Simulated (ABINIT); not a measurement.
## Quasiparticle gap of Diamond (Fd-3m, 2 atoms a cell) in ABINIT

How does a plane-wave GW calculation on Diamond (Fd-3m, 2 atoms a cell) run from the first input to the gap?

Program: ABINIT 10.8.3. Level of theory: LDA and many-body steps on it, plane waves. Results are calculated unless marked as measured.

**Experimental background.**

- Gap 5.47 eV: experimental band gap used as input; bulk crystal (quoted in “Enhanced Electron Emission Performance and Air‐Surface Stability in ScO‐Terminated Diamond for Thermionic Energy Converters”, 2024, pmc:11600692).

- Gap 5.5 eV: band gap, experimental literature value; bulk crystal (quoted in “Fermi level pinning by defects can explain the large reported carbon 1s binding energy variations in diamond”, 2019, arxiv:1902.02958).

Most raw output is cut from this account.

## 1. Set-up

The structure is cubic, space group Fd-3m (No. 227). Conventional cell: a = 3.567 Å, b = 3.567 Å, c = 3.567 Å, α = 90.00°, β = 90.00°, γ = 90.00°. Nearest to C lie 4 C at 1.54 Å.

Structure file:

```cif
data_structure
_symmetry_space_group_name_H-M 'Fd-3m:1'
_symmetry_Int_Tables_number 227
_cell_length_a 3.5667
_cell_length_b 3.5667
_cell_length_c 3.5667
_cell_angle_alpha 90.000
_cell_angle_beta 90.000
_cell_angle_gamma 90.000
_cell_volume 45.37
loop_
_atom_site_label
_atom_site_type_symbol
_atom_site_symmetry_multiplicity
_atom_site_Wyckoff_symbol
_atom_site_fract_x
_atom_site_fract_y
_atom_site_fract_z
_atom_site_occupancy
C1 C 8 b 0.00000 0.00000 0.50000 1
```

The cell and positions come from the Crystallography Open Database and are kept as given unless a step says otherwise.

## 2. Ground state

This step: ABINIT 10.8.3; DFT, LDA, plane waves, norm-conserving pseudopotentials.

The ground-state density comes first.

run.abi

```
acell 3*1.0 Angstrom
rprim 
  -0.000000000000 1.783370000000 1.783370000000
  1.783370000000 -0.000000000000 1.783370000000
  1.783370000000 1.783370000000 0.000000000000
ntypat 1
znucl 6
natom 2
typat 1 1
xred 
  -0.000000000000 0.000000000000 0.000000000000
  0.250000000000 0.250000000000 0.250000000000
pp_dirpath "pseudos"
pseudos "C.upf"
ecut 37
ngkpt 10 10 10
nshiftk 1
shiftk 0 0 0
kptopt 1
chksymbreak 0
nband 9
occopt 1
tolvrs 1e-10
nstep 60
prtwf 0
optforces 0
optstress 0
indata_prefix "in"
outdata_prefix "out"
tmpdata_prefix "tmp"
```

Launch:

```console
> OMP_NUM_THREADS=1 mpirun -n 4 abinit run.abi > log
```

Elapsed: 5.7 s, on 4 MPI ranks of Arm Neoverse N1, shared host; peak memory 0.25 GiB; 21 s of CPU time.

This step gave:

- total energy: -328.2734 eV
- gap: 4.179 eV
- k of the valence top: 0, 0, 0
- k of the conduction bottom: 0.4, 0.4, 0
- least direct gap: 5.561 eV

The gap is indirect, with the least direct gap 1.38 eV higher.

## 3. Bands along the symmetry lines

The cheap functional maps the bands first; the places of the edges decide which points the dearer methods must see.

run.abi

```
acell 3*1.0 Angstrom
rprim 
  -0.000000000000 1.783370000000 1.783370000000
  1.783370000000 -0.000000000000 1.783370000000
  1.783370000000 1.783370000000 0.000000000000
ntypat 1
znucl 6
natom 2
typat 1 1
xred 
  -0.000000000000 0.000000000000 0.000000000000
  0.250000000000 0.250000000000 0.250000000000
pp_dirpath "pseudos"
pseudos "C.upf"
ecut 37
iscf -2
irdden 1
kptopt 0
nkpt 50
kpt 
  0.00000000 0.00000000 0.00000000
  0.06250000 0.00000000 0.06250000
  0.12500000 0.00000000 0.12500000
  0.18750000 0.00000000 0.18750000
  0.25000000 0.00000000 0.25000000
  0.31250000 0.00000000 0.31250000
  0.37500000 0.00000000 0.37500000
  0.43750000 0.00000000 0.43750000
  0.50000000 0.00000000 0.50000000
  0.51562500 0.03125000 0.51562500
  0.53125000 0.06250000 0.53125000
  0.54687500 0.09375000 0.54687500
  0.56250000 0.12500000 0.56250000
  0.57812500 0.15625000 0.57812500
  0.59375000 0.18750000 0.59375000
  0.60937500 0.21875000 0.60937500
  0.62500000 0.25000000 0.62500000
  0.37500000 0.37500000 0.75000000
  0.32812500 0.32812500 0.65625000
  0.28125000 0.28125000 0.56250000
  0.23437500 0.23437500 0.46875000
  0.18750000 0.18750000 0.37500000
  0.14062500 0.14062500 0.28125000
  0.09375000 0.09375000 0.18750000
  0.04687500 0.04687500 0.09375000
  0.00000000 0.00000000 0.00000000
  0.06250000 0.06250000 0.06250000
  0.12500000 0.12500000 0.12500000
  0.18750000 0.18750000 0.18750000
  0.25000000 0.25000000 0.25000000
  0.31250000 0.31250000 0.31250000
  0.37500000 0.37500000 0.37500000
  0.43750000 0.43750000 0.43750000
  0.50000000 0.50000000 0.50000000
  0.50000000 0.46875000 0.53125000
  0.50000000 0.43750000 0.56250000
  0.50000000 0.40625000 0.59375000
  0.50000000 0.37500000 0.62500000
  0.50000000 0.34375000 0.65625000
  0.50000000 0.31250000 0.68750000
  0.50000000 0.28125000 0.71875000
  0.50000000 0.25000000 0.75000000
  0.50000000 0.21875000 0.71875000
  0.50000000 0.18750000 0.68750000
  0.50000000 0.15625000 0.65625000
  0.50000000 0.12500000 0.62500000
  0.50000000 0.09375000 0.59375000
  0.50000000 0.06250000 0.56250000
  0.50000000 0.03125000 0.53125000
  0.50000000 0.00000000 0.50000000
istwfk *1
nband 11
nbdbuf 2
tolwfr 1e-08
nstep 40
prtwf 0
prtvol 0
indata_prefix "in"
outdata_prefix "out"
tmpdata_prefix "tmp"
```

Wall time 4.1 s (4 MPI ranks); peak memory 0.24 GiB; 16 s of CPU time.

This step gave:

```
gap                        : 4.142 eV
k of the valence top       : 0, 0, 0
k of the conduction bottom : 0.375, 0, 0.375
least direct gap           : 5.561 eV
```

The gap is 4.142 eV, −0.036 eV from the run before at this level.

Electronic bands along the path, in eV, zero at the top of the highest filled band; v1 is the highest filled band, c1 the lowest empty one:

| point | v4 | v3 | v2 | v1 | c1 | c2 | c3 | c4 |
| --- | --- | --- | --- | --- | --- | --- | --- | --- |
| Γ | -21.35 | 0.00 | 0.00 | 0.00 | 5.56 | 5.56 | 5.56 | 13.52 |
| halfway | -19.07 | -4.41 | -4.13 | -4.13 | 4.44 | 10.24 | 11.51 | 11.51 |
| X | -12.64 | -12.64 | -6.32 | -6.32 | 4.76 | 4.76 | 16.62 | 16.62 |
| halfway | -12.54 | -12.38 | -7.60 | -6.08 | 4.99 | 6.65 | 15.95 | 16.29 |
| U | -12.79 | -11.61 | -9.38 | -5.38 | 5.67 | 10.70 | 14.24 | 15.52 |
| jump to K | -12.79 | -11.61 | -9.38 | -5.38 | 5.67 | 10.70 | 14.24 | 15.52 |
| halfway | -18.79 | -6.44 | -5.57 | -1.75 | 8.11 | 8.65 | 10.02 | 13.63 |
| Γ | -21.35 | 0.00 | 0.00 | 0.00 | 5.56 | 5.56 | 5.56 | 13.52 |
| halfway | -19.63 | -6.55 | -1.75 | -1.75 | 7.75 | 7.75 | 8.22 | 14.56 |
| L | -15.51 | -13.39 | -2.81 | -2.81 | 8.43 | 8.43 | 9.04 | 15.40 |
| halfway | -14.50 | -12.36 | -6.28 | -4.71 | 8.22 | 9.49 | 13.04 | 14.72 |
| W | -11.80 | -11.80 | -8.38 | -8.38 | 10.50 | 10.50 | 12.35 | 12.35 |
| halfway | -12.28 | -12.28 | -7.34 | -7.34 | 6.85 | 6.85 | 15.43 | 15.43 |
| X | -12.64 | -12.64 | -6.32 | -6.32 | 4.76 | 4.76 | 16.62 | 16.62 |

## 4. Empty states on the mesh, 6×6×6 mesh, 30 bands

The sums over transitions need many empty states on a uniform mesh; this step solves for them.

run.abi

```
acell 3*1.0 Angstrom
rprim 
  -0.000000000000 1.783370000000 1.783370000000
  1.783370000000 -0.000000000000 1.783370000000
  1.783370000000 1.783370000000 0.000000000000
ntypat 1
znucl 6
natom 2
typat 1 1
xred 
  -0.000000000000 0.000000000000 0.000000000000
  0.250000000000 0.250000000000 0.250000000000
pp_dirpath "pseudos"
pseudos "C.upf"
ecut 37
ngkpt 6 6 6
nshiftk 1
shiftk 0 0 0
kptopt 1
chksymbreak 0
irdden 1
istwfk *1
nband 30
prtvol 0
optdriver 6
gwr_task "HDIAGO"
paral_kgb 0
occopt 1
indata_prefix "in"
outdata_prefix "out"
tmpdata_prefix "tmp"
```

It took 6.5 s on 4 MPI ranks; peak memory 0.39 GiB.

This step gave:

| Item | Value |
| --- | --- |
| gap | 4.162 eV |
| k of the valence top | 0, 0, 0 |
| k of the conduction bottom | 0.3333, 0.3333, 0 |
| least direct gap | 5.561 eV |
| k points computed | 16 |
| lowest point of the top converged band, above the valence top | 53.2144 eV |

On this mesh the gap is 4.162 eV.

## 5. Screening, 6×6×6 mesh, 22 bands, screening to 108.8 eV

The RPA dielectric matrix is built and inverted for each q.

This step: RPA screening on LDA, plane waves, norm-conserving pseudopotentials.

Changes to run.abi since step 4:

```diff
@@ -20,10 +20,11 @@
 chksymbreak 0
-irdden 1
 istwfk *1
-nband 30
-prtvol 0
-optdriver 6
-gwr_task "HDIAGO"
-paral_kgb 0
 occopt 1
+irdwfk 1
+optdriver 3
+nband 22
+ecuteps 4
+inclvkb 2
+awtr 1
+symchi 1
 indata_prefix "in"
```

Elapsed: 5.8 s, on 4 MPI ranks; peak memory 0.35 GiB.

Numbers from this step:

| Property | Result |
| --- | --- |
| ε∞ with local fields, on this mesh, along the program's q direction | 5.971 |
| the same without local fields | 6.219 |
| plasma frequency | 31.18 eV |
| plane waves in the screening matrix | 27 |

Local fields lower ε∞ by 4 %. On a Γ-centred mesh this coarse the value itself is usually too large, while a short band sum pulls it down.

## 6. Self-energy, 6×6×6 mesh, 22 bands, screening to 108.8 eV

The self-energy is evaluated for the states that the input lists, and the levels follow from it, in one-shot runs by the linearised quasiparticle equation.

This step: G0W0 on LDA, plane waves, norm-conserving pseudopotentials.

Changes to run.abi since step 5:

```diff
@@ -23,8 +23,17 @@
 irdwfk 1
-optdriver 3
+optdriver 4
 nband 22
+gwcalctyp 0
+ecutsigx 37
+symsigma 1
+nkptgw 2
+kptgw 
+  0.0000000000 0.0000000000 0.0000000000
+  0.3333333333 0.3333333333 0.0000000000
+bdgw 
+  2 7
+  3 6
 ecuteps 4
-inclvkb 2
-awtr 1
-symchi 1
+irdscr 1
+ppmodel 1
 indata_prefix "in"
```

Wall time 2.4 s (4 MPI ranks); peak memory 0.12 GiB.

Numbers from this step:

```
G0W0 gap on the points computed              : 5.399 eV
starting gap on the mesh                     : 4.162 eV
k of the valence top                         : 0, 0, 0
k of the conduction bottom                   : 0.3333, 0.3333, 0
Z at the valence top                         : 0.835
Z at the conduction bottom                   : 0.845
least direct G0W0 gap on the computed points : 7.214 eV
```

The gap on the mesh goes from 4.16 eV to 5.40 eV, a correction of +1.24 eV.

Limits: finite bands, cutoff and mesh; coarse k mesh. v1 is the top filled band, c1 the lowest empty one. Levels before and after the correction, in eV, zero at the valence-band top of each column:

|  | conduction bottom | valence top |
| --- | --- | --- |
| Kohn-Sham | 4.16 | 0.00 |
| G0W0 | 5.40 | 0.00 |

|  | level | energy (eV) |
| --- | --- | --- |
| Kohn-Sham | Γ v3-v1 | 0.000 |
| Kohn-Sham | Γ c1-c3 | 5.561 |
| Kohn-Sham | (0.333 0.333 0) v2-v1 | -5.327 |
| Kohn-Sham | (0.333 0.333 0) c1 | 4.162 |
| Kohn-Sham | (0.333 0.333 0) c2 | 7.721 |
| G0W0 | Γ v3-v1 | 0.000 |
| G0W0 | Γ c1-c3 | 7.214 |
| G0W0 | (0.333 0.333 0) v2-v1 | -5.762 |
| G0W0 | (0.333 0.333 0) c1 | 5.399 |
| G0W0 | (0.333 0.333 0) c2 | 9.015 |

## 7. Where the time went

Times are wall times on 4 MPI ranks of Arm Neoverse N1, shared host, good to a factor of about two.

| step | time | share | memory (GiB) |
| --- | --- | --- | --- |
| ground state | 5.7 s | 23 % | 0.25 |
| bands along the symmetry lines | 4.1 s | 17 % | 0.24 |
| empty states on the mesh | 6.5 s | 27 % | 0.39 |
| screening | 5.8 s | 23 % | 0.35 |
| self-energy | 2.4 s | 10 % | 0.12 |

## 8. Summary of results

```yaml
lda_gap: 4.14 eV, indirect
g0w0_gap_on_the_mesh: 5.40 eV
gw_settings: 6×6×6 mesh, 22 bands, screening to 108.8 eV, Godby-Needs plasmon pole
known_limits: not at the basis limit; coarse k mesh
```

What this shows: G0W0 moves the gap on the mesh from 4.16 eV to 5.40 eV (+1.24 eV), with Z of 0.83 and 0.84 at the edges. Local fields lower the RPA ε∞ on this mesh from 6.22 to 5.97; a Γ-centred mesh this coarse tends to raise both, most where the direct gap is narrow, while a short band sum lowers them. Only 2 of the mesh's irreducible points were corrected, so a valley elsewhere could overtake. Against experiment, by G0W0@LDA: the gap of 5.38 eV lies −0.09 eV from the measured 5.47 eV (kind not stated, quoted 2024); the gap of 5.38 eV lies −0.12 eV from the measured 5.5 eV (kind not stated, quoted 2019). The calculation has static nuclei and no excitons; a measured gap holds zero-point and thermal motion, which mostly lowers it. Bands and cutoff are finite, so the gap is not at the basis limit. The miss can reach some tenths of an eV and take either sign; the mesh is an error of its own. In the G0W0 run levels were corrected at 2 k points alone, so a gap called «on the mesh» is the least over those, and an edge elsewhere would be missed. The 6×6×6 mesh is coarse for this cell, which bears on the long-range parts of exchange and screening.

[Paths, hosts, dates, memory and timing lines, banners, echoed tables and standing remarks are left out of the program output.]

[Logs are printed without paths, hosts, clocks, repeated set-up lines and the standing remarks that a program may print on its own settings, such as how far it seeks lower states.]

[Runs of the session that timed out or met a known fault of the program may be left out.]

[Hosts, paths, dates, database ids (printed as entryN), source tags and the programs' standing remarks are cut or masked in the printed files.]

[G0W0 gaps are taken among the corrected bands and points alone; a level outside them can change the order at an edge.]

[Where the unnamed code stands beside ABINIT at settings called matched, ABINIT's density can come from a denser mesh and the files from another edition; pairs whose starting gaps differed by over 0.03 eV were left out, so agreement reads better than it is.]
